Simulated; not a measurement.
# The self-interstitial F_i (6-fold void) in K2TiF6 (P-3m1) at charge −1

Wanted: the geometry of F_i (6-fold void) at charge −1 in K2TiF6 (P-3m1), and the states that it brings. We take a cell of 54 host atoms with 1 F put in.

Main program and level: unnamed code; plane-wave PAW DFT, PBEsol; relaxation and single points of a defect supercell at fixed charge in a uniform background.

## (1) The starting structure

The cell holds 55 atoms: 12 K, 6 Ti and 37 F. Its edges and angles: a = 9.892 Å, b = 9.892 Å, c = 9.271 Å, α = 90.0°, β = 90.0°, γ = 120.0°. It derives from K2TiF6 (space group P-3m1). Nearest the centre at fractional (0.000, 1.000, 0.250): F55 at 0.00 Å, F25 at 2.01 Å, F18 at 2.01 Å, F19 at 2.01 Å, F24 at 2.01 Å, F13 at 2.01 Å, F10 at 2.01 Å, Ti7 at 2.32 Å. The cell carries charge −1.

Structure file:

```xyz
55
Lattice="8.5671 4.9462 0.0000 -8.5671 4.9462 0.0000 0.0000 0.0000 9.2708" Properties=species:S:1:pos:R:3 pbc="T T T"
K    -5.7114    3.2975    3.2439
K     0.0000    3.2975    3.2439
K     5.7114    3.2975    3.2439
K    -2.8557    1.6487    1.3915
K     2.8557    1.6487    1.3915
K     0.0000    6.5950    1.3915
Ti    0.0000    0.0000    0.0000
Ti   -2.8557    4.9462    0.0000
Ti    2.8557    4.9462    0.0000
F     1.3456    0.7769    3.5904
F    -1.5101    5.7231    3.5904
F     4.2013    5.7231    3.5904
F    -1.3456    0.7769    3.5904
F    -4.2013    5.7231    3.5904
F     1.5101    5.7231    3.5904
F    -2.8557    3.3924    3.5904
F     2.8557    3.3924    3.5904
F     0.0000    8.3386    3.5904
F     0.0000    1.5538    1.0450
F    -2.8557    6.5000    1.0450
F     2.8557    6.5000    1.0450
F    -4.2013    4.1693    1.0450
F     1.5101    4.1693    1.0450
F     7.2215    4.1693    1.0450
F    -7.2215    4.1693    1.0450
F    -1.5101    4.1693    1.0450
F     4.2013    4.1693    1.0450
K    -5.7114    3.2975    7.8793
K     0.0000    3.2975    7.8793
K     5.7114    3.2975    7.8793
K    -2.8557    1.6487    6.0269
K     2.8557    1.6487    6.0269
K     0.0000    6.5950    6.0269
Ti    0.0000    0.0000    4.6354
Ti   -2.8557    4.9462    4.6354
Ti    2.8557    4.9462    4.6354
F     1.3456    0.7769    8.2258
F    -1.5101    5.7231    8.2258
F     4.2013    5.7231    8.2258
F    -1.3456    0.7769    8.2258
F    -4.2013    5.7231    8.2258
F     1.5101    5.7231    8.2258
F    -2.8557    3.3924    8.2258
F     2.8557    3.3924    8.2258
F     0.0000    8.3386    8.2258
F     0.0000    1.5538    5.6804
F    -2.8557    6.5000    5.6804
F     2.8557    6.5000    5.6804
F    -4.2013    4.1693    5.6804
F     1.5101    4.1693    5.6804
F     7.2215    4.1693    5.6804
F    -7.2215    4.1693    5.6804
F    -1.5101    4.1693    5.6804
F     4.2013    4.1693    5.6804
F    -8.5671    4.9462    2.3177
```

Screening for the image-charge correction: ε∞ = (2.35, 2.35, 2.30), ε0 = (9.46, 9.46, 10.69), from a response run on this crystal (DFPT, PBEsol) at that run's own cell.

The cell's shortest repeat is 9.3 Å.

## (2) Relaxation, PBEsol

Random displacements of about 0.05 Å break the site symmetry at the start, so that the relaxation can reach a distorted minimum if there is one. Forces are taken at one point at (¼, ¼, ¼). The cell holds 1 electron more than the neutral one, with a uniform background that keeps it neutral on the whole.

Input file qm1.relax/input.yaml:

```yaml
crystal:
  lattice:
    - [8.56710139, 4.94621829, 0.0]
    - [-8.56710139, 4.94621829, 0.0]
    - [0.0, 0.0, 4.63539788]
  atoms:
    - { symbol: K, position: [0.0, 0.66666667, 0.69981213] }
    - { symbol: K, position: [0.33333333, 0.33333333, 0.69981213] }
    - { symbol: K, position: [0.66666667, 0.0, 0.69981213] }
    - { symbol: K, position: [0.0, 0.33333333, 0.30018787] }
    - { symbol: K, position: [0.33333333, 0.0, 0.30018787] }
    - { symbol: K, position: [0.66666667, 0.66666667, 0.30018787] }
    - { symbol: Ti, position: [0.0, 0.0, 0.0] }
    - { symbol: Ti, position: [0.33333333, 0.66666667, 0.0] }
    - { symbol: Ti, position: [0.66666667, 0.33333333, 0.0] }
    - { symbol: F, position: [0.15707123, 0.0, 0.77455413] }
    - { symbol: F, position: [0.49040457, 0.66666667, 0.77455413] }
    - { symbol: F, position: [0.8237379, 0.33333333, 0.77455413] }
    - { symbol: F, position: [0.0, 0.15707123, 0.77455413] }
    - { symbol: F, position: [0.33333333, 0.8237379, 0.77455413] }
    - { symbol: F, position: [0.66666667, 0.49040457, 0.77455413] }
    - { symbol: F, position: [0.1762621, 0.50959543, 0.77455413] }
    - { symbol: F, position: [0.50959543, 0.1762621, 0.77455413] }
    - { symbol: F, position: [0.84292877, 0.84292877, 0.77455413] }
    - { symbol: F, position: [0.15707123, 0.15707123, 0.22544587] }
    - { symbol: F, position: [0.49040457, 0.8237379, 0.22544587] }
    - { symbol: F, position: [0.8237379, 0.49040457, 0.22544587] }
    - { symbol: F, position: [0.1762621, 0.66666667, 0.22544587] }
    - { symbol: F, position: [0.50959543, 0.33333333, 0.22544587] }
    - { symbol: F, position: [0.84292877, 0.0, 0.22544587] }
    - { symbol: F, position: [0.0, 0.84292877, 0.22544587] }
    - { symbol: F, position: [0.33333333, 0.50959543, 0.22544587] }
    - { symbol: F, position: [0.66666667, 0.1762621, 0.22544587] }
  supercell: [1, 1, 2]
  defects: [{ interstitial: { symbol: F, position: [0.0, 1.0, 0.25] } }]
total_charge: -1
basis:
  ecutwfc: 420
  xc_grid: 2
hamiltonian:
  xc: pbesol
kpoints:
  mp_grid: { grid: [1, 1, 1], shift: [0.25, 0.25, 0.25] }
scf:
  occupations: { method: fixed }
  max_iter: 100
output:
  forces: true
  charged_corrections: { epsilon: [2.35, 2.35, 2.3], static_epsilon: [9.46, 9.46, 10.69] }
relax:
  f_tol: 0.02
  max_steps: 80
  random_displacement: { amplitude: 0.05, seed: 2126 }
checkpoint:
  write: "../qm1.relax.run"
  compress: false
  write_wavefunctions: true
  write_every: 100000
```

Command:

```bash
$ dft run input.yaml --threads 4 --pin off --max-ram 7536MiB --backend cpu --events-out ev --progress --plain --runs-dir out
```

Numbers of over 12 decimals in the logs are rounded to 6 here.

The program printed:

```text
[... repeated set-up lines and file paths are left out, and long positions are rounded to six places ...]
Engine: dft, aarch64-unknown-linux-gnu
Pseudopotentials: kind: paw
Pseudopotential: K, paw, valence charge 9, recommended cutoff 420 eV (normal), K.paw
Pseudopotential: Ti, paw, valence charge 12, recommended cutoff 420 eV (normal), Ti.paw
Pseudopotential: F, paw, valence charge 7, recommended cutoff 420 eV (normal), F.paw
Functional definition: PBEsol
  exchange = pbesol_x
  correlation = pbesol_c
Crystal: 55 atoms, lattice volume = 785.695 Å³
Basis set: ecut = 420 eV, 15427 PW (Γ), exchange–correlation on 144×144×128 points (8 copies of the dense FFT grid, shifted against one another)
Bands: 275, of which v1, the nominal top of the filled ones, is band 220 counted from 1 (219 counted from 0)
Symmetry: 1 space group operations
k-points: 1
Non-local potential: K, projectors of the file, l = 0: 3, l = 1: 2, l = 2: 2
Non-local potential: Ti, projectors of the file, l = 0: 3, l = 1: 2, l = 2: 3, l = 3: 1
Non-local potential: F, projectors of the file, l = 0: 2, l = 1: 2, l = 2: 1
PAW form: soft (Blöchl's): semilocal exchange-correlation on the pseudo side does not see the compensation charge
PAW frozen core: K, regenerated for the run's functional, and the local potential with it (the file was generated under x = pbe(κ = 0.804, μ = 0.219515), c = pbe(β = 0.066725))
PAW frozen core: Ti, regenerated for the run's functional, and the local potential with it (the file was generated under x = pbe(κ = 0.804, μ = 0.219515), c = pbe(β = 0.066725))
PAW frozen core: F, regenerated for the run's functional, and the local potential with it (the file was generated under x = pbe(κ = 0.804, μ = 0.219515), c = pbe(β = 0.066725))
PAW one-centre angular grid: K, 110 points (default); XC on 64 Gauss nodes
PAW one-centre angular grid: Ti, 590 points (default); XC on 64 Gauss nodes
PAW one-centre angular grid: F, 110 points (default); XC on 64 Gauss nodes
Initial density: superposition of atomic densities (neutral atoms scaled as one to the charged cell's electrons: chi_scale 0, normalization atom), corrected by the library's trained network
Initial wavefunctions: pseudopotential atomic-orbital guess
Functional: x = pbesol(κ = 0.804, μ = 0.123457), c = pbesol(β = 0.046)
SCF iter   1: F=—  HF=-62716.416018 eV  |F-HF|=—  |Δ(HF+E_count)|=         —  Δρ=2.26e-2  dr2=4.20e0  ethr=1.77e-3  ⟨swp⟩=4.0  Hψ=891  notcnv=0  defer=49
preconditioner: auto → Resta (q_TF=auto, 2.477 Å⁻¹)  ε∞=4.0  [insulator: Δε(μ)=1.884 eV  Ē_g=14.697 eV  n_scr=198 (ndim 8)  ℏωp=25.4 eV  f_vac=0.084  ε∞_Penn≈4.0]
SCF iter   2: F=—  HF=-62715.459207 eV  |F-HF|=—  |Δ(HF+E_count)|=   9.57e-1  Δρ=1.46e-2  dr2=1.28e0  ethr=9.54e-4  ⟨swp⟩=2.0  Hψ=445  notcnv=0  defer=52
SCF iter   3: F=—  HF=-62715.356539 eV  |F-HF|=—  |Δ(HF+E_count)|=   1.03e-1  Δρ=6.55e-3  dr2=7.26e-1  ethr=2.91e-4  ⟨swp⟩=2.0  Hψ=445  notcnv=0  defer=52
SCF iter   4: F=—  HF=-62715.246659 eV  |F-HF|=—  |Δ(HF+E_count)|=   1.10e-1  Δρ=2.95e-3  dr2=1.62e-1  ethr=1.65e-4  ⟨swp⟩=2.0  Hψ=299  notcnv=0  defer=52
SCF iter   5: F=—  HF=-62715.429039 eV  |F-HF|=—  |Δ(HF+E_count)|=   1.82e-1  Δρ=7.38e-2  dr2=6.94e1  ethr=3.68e-5  ⟨swp⟩=2.0  Hψ=339  notcnv=0  defer=53  recentre
SCF iter   6: F=—  HF=-62715.751889 eV  |F-HF|=—  |Δ(HF+E_count)|=   3.23e-1  Δρ=1.14e-1  dr2=1.89e2  ethr=3.68e-5  ⟨swp⟩=2.0  Hψ=298  notcnv=0  defer=53
SCF iter   7: F=—  HF=-62715.268110 eV  |F-HF|=—  |Δ(HF+E_count)|=   4.84e-1  Δρ=6.54e-2  dr2=4.88e1  ethr=3.68e-5  ⟨swp⟩=2.0  Hψ=448  notcnv=0  defer=53
SCF iter   8: F=—  HF=-62715.255694 eV  |F-HF|=—  |Δ(HF+E_count)|=   1.24e-2  Δρ=6.15e-2  dr2=4.02e1  ethr=3.68e-5  ⟨swp⟩=3.0  Hψ=450  notcnv=0  defer=53
SCF iter   9: F=—  HF=-62715.308746 eV  |F-HF|=—  |Δ(HF+E_count)|=   5.31e-2  Δρ=6.83e-2  dr2=5.31e1  ethr=3.68e-5  ⟨swp⟩=2.0  Hψ=229  notcnv=0  defer=50
SCF iter  10: F=—  HF=-62715.215805 eV  |F-HF|=—  |Δ(HF+E_count)|=   9.29e-2  Δρ=3.29e-3  dr2=4.54e-2  ethr=3.68e-5  ⟨swp⟩=2.0  Hψ=231  notcnv=0  defer=53
SCF iter  11: F=—  HF=-62715.214137 eV  |F-HF|=—  |Δ(HF+E_count)|=   1.67e-3  Δρ=3.10e-3  dr2=2.56e-2  ethr=1.03e-5  ⟨swp⟩=2.0  Hψ=296  notcnv=0  defer=53
SCF iter  12: F=—  HF=-62715.226510 eV  |F-HF|=—  |Δ(HF+E_count)|=   1.24e-2  Δρ=3.49e-2  dr2=1.41e1  ethr=5.83e-6  ⟨swp⟩=2.0  Hψ=438  notcnv=0  defer=53  recentre
SCF iter  13: F=—  HF=-62715.213363 eV  |F-HF|=—  |Δ(HF+E_count)|=   1.31e-2  Δρ=4.75e-3  dr2=2.03e-1  ethr=5.83e-6  ⟨swp⟩=2.0  Hψ=231  notcnv=0  defer=53
SCF iter  14: F=—  HF=-62715.212233 eV  |F-HF|=—  |Δ(HF+E_count)|=   1.13e-3  Δρ=4.66e-3  dr2=2.07e-1  ethr=5.83e-6  ⟨swp⟩=2.0  Hψ=231  notcnv=0  defer=50
SCF iter  15: F=—  HF=-62715.210215 eV  |F-HF|=—  |Δ(HF+E_count)|=   2.02e-3  Δρ=3.41e-3  dr2=1.08e-1  ethr=5.83e-6  ⟨swp⟩=2.0  Hψ=227  notcnv=0  defer=52
SCF iter  16: F=—  HF=-62715.208494 eV  |F-HF|=—  |Δ(HF+E_count)|=   1.72e-3  Δρ=2.55e-3  dr2=5.69e-2  ethr=5.83e-6  ⟨swp⟩=2.0  Hψ=228  notcnv=0  defer=50
SCF iter  17: F=—  HF=-62715.207466 eV  |F-HF|=—  |Δ(HF+E_count)|=   1.03e-3  Δρ=2.72e-3  dr2=8.98e-2  ethr=5.83e-6  ⟨swp⟩=2.0  Hψ=228  notcnv=0  defer=53
SCF iter  18: F=—  HF=-62715.206264 eV  |F-HF|=—  |Δ(HF+E_count)|=   1.20e-3  Δρ=1.40e-3  dr2=6.65e-3  ethr=5.83e-6  ⟨swp⟩=2.0  Hψ=231  notcnv=0  defer=50
SCF iter  19: F=—  HF=-62715.205416 eV  |F-HF|=—  |Δ(HF+E_count)|=   8.48e-4  Δρ=9.97e-4  dr2=6.89e-3  ethr=1.51e-6  ⟨swp⟩=2.0  Hψ=276  notcnv=0  defer=49
SCF iter  20: F=—  HF=-62715.204827 eV  |F-HF|=—  |Δ(HF+E_count)|=   5.89e-4  Δρ=4.04e-4  dr2=5.23e-4  ethr=1.51e-6  ⟨swp⟩=2.0  Hψ=376  notcnv=0  defer=50
SCF iter  21: F=—  HF=-62715.204739 eV  |F-HF|=—  |Δ(HF+E_count)|=   8.79e-5  Δρ=2.92e-4  dr2=9.94e-4  ethr=1.19e-7  ⟨swp⟩=2.0  Hψ=448  notcnv=0  defer=50
SCF iter  22: F=—  HF=-62715.204705 eV  |F-HF|=—  |Δ(HF+E_count)|=   3.39e-5  Δρ=1.34e-4  dr2=1.45e-4  ethr=1.19e-7  ⟨swp⟩=2.0  Hψ=337  notcnv=0  defer=50
SCF iter  23: F=—  HF=-62715.204700 eV  |F-HF|=—  |Δ(HF+E_count)|=   5.29e-6  Δρ=8.49e-5  dr2=9.83e-5  ethr=3.29e-8  ⟨swp⟩=2.0  Hψ=374  notcnv=0  defer=50
SCF iter  24: F=-62715.204694 eV  HF=-62715.204697 eV  |F-HF|=3.11e-6  |Δ(HF+E_count)|=   2.98e-6  Δρ=1.83e-5  dr2=3.82e-6  ethr=2.27e-9  ⟨swp⟩=2.0  Hψ=725  notcnv=0
SCF 1 converged in 24 iterations: F = -62715.204694 eV  dr2 = 3.82e-6
  greatest PAW one-centre occupation: 0.999 electrons in one spin orbital (limit 2), on the Ti atom at site 8 (counted from 0), in its partial waves of l = 0
[...]
relax step  13: F+E_penalty+E_count = -62721.17648711 eV  Δ(F+E_penalty+E_count) = -1.022e-2 eV  max|allowed force component| = 2.193e-1 eV/Å  Δτ_max = 0.0312 Å  (6 SCF iters, dr2 threshold 3.45e-5 eV, accepted)
relax step  14: F+E_penalty+E_count = -62721.26169953 eV  Δ(F+E_penalty+E_count) = -8.521e-2 eV  max|allowed force component| = 2.261e-1 eV/Å  Δτ_max = 0.2000 Å  (7 SCF iters, dr2 threshold 4.81e-5 eV, accepted)
relax step  15: F+E_penalty+E_count = -62721.33573779 eV  Δ(F+E_penalty+E_count) = -7.404e-2 eV  max|allowed force component| = 1.393e-1 eV/Å  Δτ_max = 0.2000 Å  (7 SCF iters, dr2 threshold 5.11e-5 eV, accepted)
relax step  16: F+E_penalty+E_count = -62721.31662543 eV  Δ(F+E_penalty+E_count) = +1.911e-2 eV  max|allowed force component| = 2.488e-1 eV/Å  Δτ_max = 0.2000 Å  (9 SCF iters, dr2 threshold 7.37e-6 eV, rejected (line search))
relax step  17: F+E_penalty+E_count = -62721.39268634 eV  Δ(F+E_penalty+E_count) = -5.695e-2 eV  max|allowed force component| = 5.776e-2 eV/Å  Δτ_max = 0.0957 Å  (11 SCF iters, accepted)
relax step  18: F+E_penalty+E_count = -62721.41053434 eV  Δ(F+E_penalty+E_count) = -1.785e-2 eV  max|allowed force component| = 1.665e-2 eV/Å  Δτ_max = 0.1000 Å  (9 SCF iters, dr2 threshold 5.74e-7 eV, accepted)
relax step  19: F+E_penalty+E_count = -62721.41053436 eV  Δ(F+E_penalty+E_count) = -2.393e-8 eV  max|allowed force component| = 1.662e-2 eV/Å  Δτ_max = 0.0000 Å  (2 SCF iters, accepted)
relax step  20: F+E_penalty+E_count = -62721.39108793 eV  Δ(F+E_penalty+E_count) = +1.945e-2 eV  max|allowed force component| = 2.260e-1 eV/Å  Δτ_max = 0.1472 Å  (10 SCF iters, rejected (line search))
relax step  21: F+E_penalty+E_count = -62721.41424534 eV  Δ(F+E_penalty+E_count) = -3.711e-3 eV  max|allowed force component| = 3.300e-2 eV/Å  Δτ_max = 0.0718 Å  (10 SCF iters, accepted)
relax step  22: F+E_penalty+E_count = -62721.41587606 eV  Δ(F+E_penalty+E_count) = -1.631e-3 eV  max|allowed force component| = 3.852e-2 eV/Å  Δτ_max = 0.0731 Å  (8 SCF iters, dr2 threshold 1.08e-6 eV, accepted)
relax step  23: F+E_penalty+E_count = -62721.41682066 eV  Δ(F+E_penalty+E_count) = -9.446e-4 eV  max|allowed force component| = 2.627e-2 eV/Å  Δτ_max = 0.0209 Å  (7 SCF iters, dr2 threshold 1.48e-6 eV, accepted)
relax step  24: F+E_penalty+E_count = -62721.41819145 eV  Δ(F+E_penalty+E_count) = -1.371e-3 eV  max|allowed force component| = 4.083e-3 eV/Å  Δτ_max = 0.0322 Å  (8 SCF iters, accepted)
SCF iter   1: F=—  HF=-62721.424395 eV  |F-HF|=—  |Δ(HF+E_count)|=         —  Δρ=2.13e-3  dr2=1.79e-2  ethr=5.26e-5  ⟨swp⟩=4.0  Hψ=554  notcnv=0  defer=51
SCF iter   2: F=—  HF=-62721.419356 eV  |F-HF|=—  |Δ(HF+E_count)|=   5.04e-3  Δρ=9.47e-4  dr2=3.38e-3  ethr=4.06e-6  ⟨swp⟩=2.0  Hψ=443  notcnv=0  defer=51
SCF iter   3: F=—  HF=-62721.418558 eV  |F-HF|=—  |Δ(HF+E_count)|=   7.98e-4  Δρ=2.73e-4  dr2=4.40e-4  ethr=7.69e-7  ⟨swp⟩=2.0  Hψ=390  notcnv=0  defer=40
SCF iter   4: F=—  HF=-62721.418511 eV  |F-HF|=—  |Δ(HF+E_count)|=   4.63e-5  Δρ=1.03e-4  dr2=6.55e-5  ethr=1.00e-7  ⟨swp⟩=2.0  Hψ=435  notcnv=0  defer=40
SCF iter   5: F=—  HF=-62721.418448 eV  |F-HF|=—  |Δ(HF+E_count)|=   6.31e-5  Δρ=4.45e-5  dr2=1.56e-5  ethr=1.49e-8  ⟨swp⟩=2.0  Hψ=452  notcnv=0  defer=38
SCF iter   6: F=—  HF=-62721.418447 eV  |F-HF|=—  |Δ(HF+E_count)|=   8.74e-7  Δρ=1.87e-5  dr2=2.63e-6  ethr=3.54e-9  ⟨swp⟩=2.0  Hψ=452  notcnv=0  defer=38
SCF iter   7: F=—  HF=-62721.418448 eV  |F-HF|=—  |Δ(HF+E_count)|=   7.42e-7  Δρ=5.37e-6  dr2=2.45e-7  ethr=5.98e-10  ⟨swp⟩=2.0  Hψ=435  notcnv=0  defer=38
SCF iter   8: F=-62721.418448 eV  HF=-62721.418448 eV  |F-HF|=4.35e-8  |Δ(HF+E_count)|=   2.06e-7  Δρ=3.55e-6  dr2=7.70e-8  ethr=2.27e-11  ⟨swp⟩=4.0  Hψ=827  notcnv=0
SCF 25 converged in 8 iterations: F = -62721.418448 eV  dr2 = 7.70e-8
relax step  25: F+E_penalty+E_count = -62721.41844814 eV  Δ(F+E_penalty+E_count) = -2.567e-4 eV  max|allowed force component| = 1.005e-2 eV/Å  Δτ_max = 0.0384 Å  (8 SCF iters, accepted)
NSCF: frozen V_eff on 1 k-points
the band table was solved once a step of the walk had ended and its energy, with any forces and stress, was formed, with the checks that follow a solve (1117 applications of the Hamiltonian). They found nothing against the state; [...]
SCF converged after 8 iterations
Free energy (F): -62721.418448 eV
Harris-Foulkes:  -62721.418448 eV  (|F-HF|=4.35e-8)
Internal energy: -62721.418448 eV  (E = F + TS)
E sigma→0 (E₀):  -62721.418448 eV
Fermi energy:    3.457455 eV
--- Per-component energies (eV) ---
  E_band       = -3999.008388
  E_kinetic    = 12320.714217
  E_local      = -37070.635705  (includes V_loc(G=0)·N_el)
  E_nonlocal   = 2906.872627
  E_hartree    = 14045.302475
  E_xc         = -5111.362781
  E_vxc        = -6471.216748  (∫ρ·V_xc dr)
  E_paw        = -22419.389327  (= ΣΔE_a)
  E_vpaw       = -3775.420838  (= ΣTr[D̂ρ^β])
  E_aug_tail   = 0.075205  (compensation charges beyond the density's cutoff)
  E_ewald      = -27396.696464
  E_core_change = 3.701305  (= ΣΔE_core)
  E_smearing   = -0.000000  (= −TS)
  E_closure    = 0.000000  (closes the sum)
  E_deformation_potential = -13.327212  (in the stress; not in F)
  Σ components = -62721.418448   (vs F -62721.418448, Δ=0.00e0)
--- Forces (eV/Å), atoms counted from 1 ---
  atom   1  K     -0.00078990    -0.00041600    -0.00128555
  atom   2  K     -0.00026453    -0.00079933    -0.00142129
  [... 4 atoms left out ...]
  atom   7  Ti    -0.00163780    -0.00338166     0.00880978
  [... 2 atoms left out ...]
  atom  10  F     -0.00303609    -0.00276080     0.00343781
  [... 2 atoms left out ...]
  atom  13  F      0.00544918    -0.00424120     0.00297712
  [... 4 atoms left out ...]
  atom  18  F     -0.00102842     0.00523457     0.00104396
  atom  19  F      0.00165094    -0.00153636    -0.00285044
  [... 4 atoms left out ...]
  atom  24  F      0.00328759     0.00179832     0.00049748
  atom  25  F     -0.00116456     0.00277725    -0.00377923
  [... 8 atoms left out ...]
  atom  34  Ti    -0.00434785    -0.00196410    -0.00416616
  [... 20 atoms left out ...]
  atom  55  F      0.00160119     0.00024721     0.00459516
  max |Σ_I F_I| component: 2.75e-5 eV/Å
--- Charged-cell corrections in eV (Makov–Payne, q = -1.000 e, ε = [9.460, 9.460, 10.690]) ---
  F (periodic)     = -62721.418448  (uncorrected; the corrections below are reported, never added to it)
  E_corr1          = +0.226330  (monopole, q²α_M/2ε̄L, of the cell on which ε is isotropic)
  F Makov-Payne    = -62721.192118  (F + E_corr1; no measured alignment; for a localised charge, not one spread in a band: unchecked)
  no potential alignment in this run, which stands beside a crystal: run the host's input off dft write-host-input, and read the two finished runs by dft place-levels (neither reads a slab, a wire or a sheet, whose cell leaves a vacuum)
--- Band table (eV) ---
  k-point 0: bands = ["-53.3538", "-53.3529", "-53.2556", "-53.2555", [... 267 left out ...] "13.1314", "13.1583", "13.2243", "13.2627"]
--- Relaxed structure (25 steps of the walk, 22 accepted, 0 SCFs on fresh bases) ---
  F+E_penalty+E_count = -62721.41844814 eV   max|allowed force component| = 1.005e-2 eV/Å
  atoms:
    - { symbol: K, position: [0.008636, 0.668659, 0.353098] }
    - { symbol: K, position: [0.340535, 0.331495, 0.352968] }
    [... 4 atoms left out ...]
    - { symbol: Ti, position: [0.002774, -0.000362, -0.026363] }
    [... 2 atoms left out ...]
    - { symbol: F, position: [0.151821, 0.000198, 0.355095] }
    [... 2 atoms left out ...]
    - { symbol: F, position: [0.060138, 0.218800, 0.425610] }
    [... 4 atoms left out ...]
    - { symbol: F, position: [0.840876, 0.781963, 0.424709] }
    - { symbol: F, position: [0.145953, 0.156119, 0.097143] }
    [... 4 atoms left out ...]
    - { symbol: F, position: [0.827964, -0.000437, 0.046756] }
    - { symbol: F, position: [-0.010825, 0.843315, 0.097519] }
    [... 8 atoms left out ...]
    - { symbol: Ti, position: [-0.002420, 0.000140, 0.474756] }
    [... 20 atoms left out ...]
    - { symbol: F, position: [-0.116811, 0.000900, 0.306350] }
```

The job ended after 4.6 min (4 threads of Arm Neoverse V1, shared host; peak memory 1.5 GiB).

The steps of the relaxation (22 of 25):

```csv
step,energy less that of the first step (eV),largest force component (eV/Å)
1,0.0000,4.0082
2,-3.9407,3.2424
3,-5.6263,0.6845
4,-5.8089,0.4414
6,-5.8547,0.1026
7,-5.8738,0.3385
8,-5.9214,0.0857
9,-5.9522,0.0394
10,-5.9357,0.2794
11,-5.9599,0.0518
12,-5.9616,0.1859
14,-6.0570,0.2261
15,-6.1310,0.1393
16,-6.1119,0.2488
17,-6.1880,0.0578
18,-6.2058,0.0166
19,-6.2058,0.0166
20,-6.1864,0.2260
22,-6.2112,0.0385
23,-6.2121,0.0263
24,-6.2135,0.0041
25,-6.2138,0.0101
```

Relaxation steps 10, 16, 20 were tried and not accepted.

The atoms that moved most (Å, from the sites as typed, ahead of the random displacement, the mean shift of all atoms taken out):

```csv
atom,dx,dy,dz,length
F55,-1.014,-0.575,0.519,1.276
F13,-0.019,0.601,0.352,0.697
F18,0.499,-0.313,0.344,0.682
F24,-0.130,-0.078,-0.615,0.633
F45,0.206,0.085,-0.321,0.391
F40,0.179,0.133,-0.320,0.390
K4,0.181,-0.216,0.247,0.375
K6,-0.097,0.258,0.241,0.366
```

The largest force component ends at 0.0101 eV/Å, within the tolerance of 0.02 eV/Å. The energy fell by 6.21 eV, counted from the randomly displaced start.

Neighbours of F55 at the end:

```csv
atom,distance (Å)
Ti34,1.930
F13,2.272
F18,2.272
K3,2.454
F24,2.466
F10,2.699
F51,2.710
K4,2.867
K6,2.892
```

(Continued in part 2 of 2.)

[Logs are printed without paths, hosts, clocks, repeated set-up lines and the standing remarks that a program may print on its own settings, such as how far it seeks lower states.]

[Hosts, paths, dates, database ids (printed as entryN), source tags and the programs' standing remarks are cut or masked in the printed files.]

[A defect's name tells the site on which it was built; relaxed atoms can leave that site.]

[For some hosts the program warned that the k-mesh of the response run may be too coarse for force constants and the static dielectric constant; such warnings are not shown here.]
